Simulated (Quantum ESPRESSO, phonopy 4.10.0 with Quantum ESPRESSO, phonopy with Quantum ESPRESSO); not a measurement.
# LiBe (Pm-3m): linear response and finite displacements, part 2 of 2

Do displaced supercells give the phonons of LiBe (Pm-3m) that linear response gives?

Quantum ESPRESSO 7.5; DFT LDA, scalar-relativistic, plane waves, PseudoDojo norm-conserving pseudopotentials.

So far. Step 9 (Zone-centre analysis): The rule moves no optical mode by more than 0.1 cm⁻¹. Step 13 (A changed mass): The top of the path falls from 578 to 489 cm⁻¹, a ratio of 0.85; a mode of that atom alone would give 0.71. The relaxed cell has a = 2.759 Å (conventional setting).

## 16. From forces to phonons

Forces over shifts give the constants, and symmetry fills in the rest; only wavevectors that fit the supercell are exact.

This step: DFT LDA, scalar-relativistic, plane waves, PseudoDojo norm-conserving pseudopotentials (phonopy 4.10.0 with Quantum ESPRESSO 7.5).

Input file phonons.py:

```python
import numpy as np
from ase.io import read
from phonopy import Phonopy
from phonopy.structure.atoms import PhonopyAtoms

cell = PhonopyAtoms(symbols=['Li', 'Be'],
                    cell=[[2.75949013, 0.0, 0.0], [0.0, 2.75949013, 0.0], [0.0, 0.0, 2.75949013]],
                    scaled_positions=[[0.0, 0.0, 0.0], [0.5, 0.5, 0.5]])
ph = Phonopy(cell, supercell_matrix=np.diag([2, 2, 2]), primitive_matrix=np.eye(3))
ph.generate_displacements(distance=0.02)
n = len(ph.supercells_with_displacements)
print('displaced supercells:', n, 'of', len(ph.supercell), 'atoms')
forces = np.array([read(f'disp-{i + 1:03d}.out', format='espresso-out').get_forces() for i in range(n)])
ph.forces = forces - forces.mean(axis=1, keepdims=True)
ph.produce_force_constants()
ph.symmetrize_force_constants()
ph.run_mesh([2, 2, 2], is_gamma_center=True)
m = ph.get_mesh_dict()
for q, w, f in zip(m['qpoints'], m['weights'], m['frequencies']):
    print('q', np.round(q, 4), 'weight', w, 'THz', np.round(f, 3))
ph.run_mesh([15, 15, 15], is_gamma_center=True)
ph.run_thermal_properties(temperatures=[100, 300, 600, 900], cutoff_frequency=0.05)
for t, F, S, C in zip(*ph.thermal_properties.thermal_properties):
    print(f'T {t:.0f} K  F {F:.3f} kJ/mol  S {S:.3f} J/K/mol  Cv {C:.3f} J/K/mol')
```

Run with:

```console
$ python phonons.py
```

This step gave:

- share of modes beyond 3i cm⁻¹ on the dense interpolated mesh: 0.0451
- lowest frequency on the path: -104.2 cm⁻¹
- highest optical zone-centre mode (no LO-TO term): 577.7 cm⁻¹
- lowest optical zone-centre mode: 577.7 cm⁻¹
- lowest mode on the q mesh (acoustic ones at the zone centre apart): -104.2 cm⁻¹

No LO-TO term; unit eigenvectors of the mass-weighted matrix. Modes at Γ, with each element's share of the kinetic energy:

```tsv
mode	frequency (cm⁻¹)	symmetry	Li %	Be %
1	0.0	T1u	44	56
2	0.0	T1u	44	56
3	0.0	T1u	44	56
4	577.7	T1u	56	44
5	577.7	T1u	56	44
6	577.7	T1u	56	44
```

Frequencies (cm⁻¹) at each irreducible wavevector; negative means imaginary. Frequencies by wavevector:

```tsv
q (fractions)	star	mode 1	mode 2	mode 3	mode 4	mode 5	mode 6
0 0 0	1	0	0	0	577.7	577.7	577.7
-0.5 0 0	3	129.5	404.8	404.8	443.1	443.1	456.5
-0.5 -0.5 0	3	-104.2	-104.2	411.4	442.7	554.2	554.2
-0.5 -0.5 -0.5	1	277.8	277.8	277.8	516.9	516.9	516.9
```

Phonopy, no LO-TO term. Phonon branches along the path, in cm⁻¹:

```tsv
point	branch 1	branch 2	branch 3	branch 4	branch 5	branch 6
Γ	0	0	0	578	578	578
halfway	94	234	234	520	540	540
X	130	405	405	443	443	456
halfway	-42	242	424	428	506	525
M	-104	-104	411	443	554	554
halfway	-82	306	307	458	511	557
Γ	0	0	0	578	578	578
halfway	211	211	316	472	528	528
R	278	278	278	517	517	517
halfway	105	268	352	466	509	538
X	130	405	405	443	443	456
jump to R	278	278	278	517	517	517
halfway	171	171	370	467	540	540
M	-104	-104	411	443	554	554
```

The phonon density of states has structure finer than the step of the table below, so its rows give means over 20 cm⁻¹, whole bins alone (the curve runs from -114 to 605 cm⁻¹). Peaks (cm⁻¹: height): Be -59.8: 0.0032, 57.8: 0.00634, 261.3: 0.00873, 306.5: 0.00841, 333.7: 0.0115, 541.7: 0.0105; Li 460.3: 0.0213, 537.2: 0.0299.

Phonopy on the run's constants, 21x21x21 mesh, Gaussian sigma 5.1 cm-1. Phonon density of states against wavenumber; means over each step; values in 1/cm⁻¹/cell:

```tsv
wavenumber (cm⁻¹)	Be	Li
-100	0.00139	4.2e-4
-80	0.00241	7.8e-4
-60	0.00295	9.7e-4
-40	0.00238	8.1e-4
-20	9.1e-4	3.5e-4
0	3.5e-4	1.7e-4
20	0.00144	5.5e-4
40	0.00239	9.0e-4
60	0.00595	0.00179
80	0.00511	0.00139
100	0.00443	0.00120
120	0.00386	9.4e-4
140	0.00298	0.00101
160	0.00313	9.2e-4
180	0.00378	0.00123
200	0.00403	0.00115
220	0.00506	0.00154
240	0.00610	0.00162
260	0.00778	0.00219
280	0.00633	0.00170
300	0.00745	0.00187
320	0.00744	0.00157
340	0.00949	0.00222
360	0.00593	0.00169
380	0.00552	0.00166
400	0.00488	0.00186
420	0.00220	0.00256
440	0.00301	0.00736
460	0.00292	0.0196
480	0.00315	0.0149
500	0.00433	0.0152
520	0.00601	0.0202
540	0.00950	0.0272
560	0.00472	0.00961
580	6.5e-4	9.1e-4
```

The path and the densities of states were interpolated afterwards from the same force constants.

## 17. Side by side: QE ph.x and QE displaced cells

Numbers from this step:

```
root-mean-square difference             : 0.07 cm⁻¹
largest difference                      : 0.1 cm⁻¹
root-mean-square difference on the path : 0.1 cm⁻¹
largest difference on the path          : 0.1 cm⁻¹
```

The 12 of 21 modes that differ most. Frequencies side by side:

```tsv
q (reciprocal lattice)	mode	QE ph.x (cm⁻¹)	QE displaced cells (cm⁻¹)
0 0 0	4	577.8	577.7
0 0 0	5	577.8	577.7
0 0 0	6	577.8	577.7
0 0 -0.5	1	129.4	129.5
0 0 -0.5	4	443.2	443.1
0 0 -0.5	5	443.2	443.1
0 -0.5 -0.5	3	411.5	411.4
-0.5 -0.5 -0.5	1	277.8	277.8
-0.5 -0.5 -0.5	2	277.8	277.8
-0.5 -0.5 -0.5	4	517	516.9
-0.5 -0.5 -0.5	5	517	516.9
-0.5 -0.5 -0.5	6	517	516.9
```

The two runs side by side. Further quantities:

```tsv
quantity	QE ph.x	QE displaced cells
CPU time (s, shared host)	960	980
```

The interpolated bands of the two lie on top of each other.

At the solved wavevectors the largest difference (acoustic modes at Γ apart) is 0.02 % of the highest mode.

## 18. What came out

| Property | Result |
| --- | --- |
| space group after relaxation | Pm-3m |
| volume per atom | 10.5 Å³ |
| highest optical zone-centre mode (no LO-TO term) | 577.8 cm⁻¹ |
| q mesh | 2×2×2 |
| lowest mode on the q mesh (acoustic ones at the zone centre apart) | -104.3 cm⁻¹ |
| imaginary modes on the q mesh | yes |

**Reading.** QE ph.x and QE displaced cells agree to 0.10 cm⁻¹ (0.02 % of the highest mode compared) on all solved modes but the acoustic ones at Γ, without the LO-TO term. LiBe (Pm-3m) is unstable: a mode solved on the 2×2×2 mesh is imaginary, 104i cm⁻¹; its spectrum reaches 578 cm⁻¹. At the LDA level the optical modes of LiBe (Pm-3m) at the zone centre lie at 578 cm⁻¹. The most unstable solved mode lies at q = (0, -0.5, -0.5), on the zone boundary, so the distortion that it points to doubles the cell. These are harmonic frequencies at zero temperature: anharmonic shifts and linewidths and thermal expansion are left out. In a metal the frequencies hang on the k mesh and the smearing, most of all near Kohn anomalies. The runs are without spin polarisation, although the cell has an odd electron count or an open d or f shell, so a magnetic state was not tested. The q mesh stands for a supercell only 5.5 Å across, so branches between the solved wavevectors are rough. The structure comes from a database and need not be the phase that is stable at ambient conditions.

Wall times in the study that this comes from, which may hold more runs than are used here (LDA, LiBe, cutoff 88 Ry), on shared hosts:

| program | run | atoms | k-mesh | q-mesh | supercell | hardware | runs | wall time |
| --- | --- | --- | --- | --- | --- | --- | --- | --- |
| Quantum ESPRESSO's pw.x | SCF | 2 | 6×6×6 | – | – | 4 MPI ranks of Arm Neoverse N1 | 1 | 1.7 s |
| Quantum ESPRESSO's pw.x | cell relaxation | 2 | 12×12×12 | – | – | 4 MPI ranks of Arm Neoverse N1 | 1 | 21 s |
| Quantum ESPRESSO's pw.x | SCF | 2 | 12×12×12 | – | – | 4 MPI ranks of Arm Neoverse N1 | 1 | 4.7 s |
| Quantum ESPRESSO's ph.x | phonons by linear response | 2 | 12×12×12 | 2×2×2 | – | 4 MPI ranks of Arm Neoverse N1 | 1 | 3.9 min |
| Quantum ESPRESSO's q2r.x | real-space force constants | 2 | 12×12×12 | 2×2×2 | – | 1 thread of Arm Neoverse N1 | 1 | 0.48 s |
| Quantum ESPRESSO's matdyn.x | phonon dispersion | 2 | 12×12×12 | 2×2×2 | – | 1 thread of Arm Neoverse N1 | 4 | 0.47 to 0.48 s each |
| Quantum ESPRESSO's matdyn.x | phonon density of states | 2 | 12×12×12 | 2×2×2 | – | 1 thread of Arm Neoverse N1 | 1 | 11 s |
| Quantum ESPRESSO's dynmat.x | zone-centre modes, IR and Raman | 2 | 12×12×12 | – | – | 1 thread of Arm Neoverse N1 | 2 | 0.46 to 0.48 s each |
| Quantum ESPRESSO's pw.x | SCF | 16 in the unit cell | 6×6×6 | – | 2×2×2 | 1 thread of Arm Neoverse N1 | 2 | 8.2 min each |

Each time is that of one step. Some steps read the files of earlier runs, which need not all be listed here.

[Host names and launcher messages were left out of these logs when they were recorded.]

[Logs are printed without paths, hosts, clocks, repeated set-up lines and the standing remarks that a program may print on its own settings, such as how far it seeks lower states.]

[Hosts, paths, dates, database ids (printed as entryN), source tags and the programs' standing remarks are cut or masked in the printed files.]
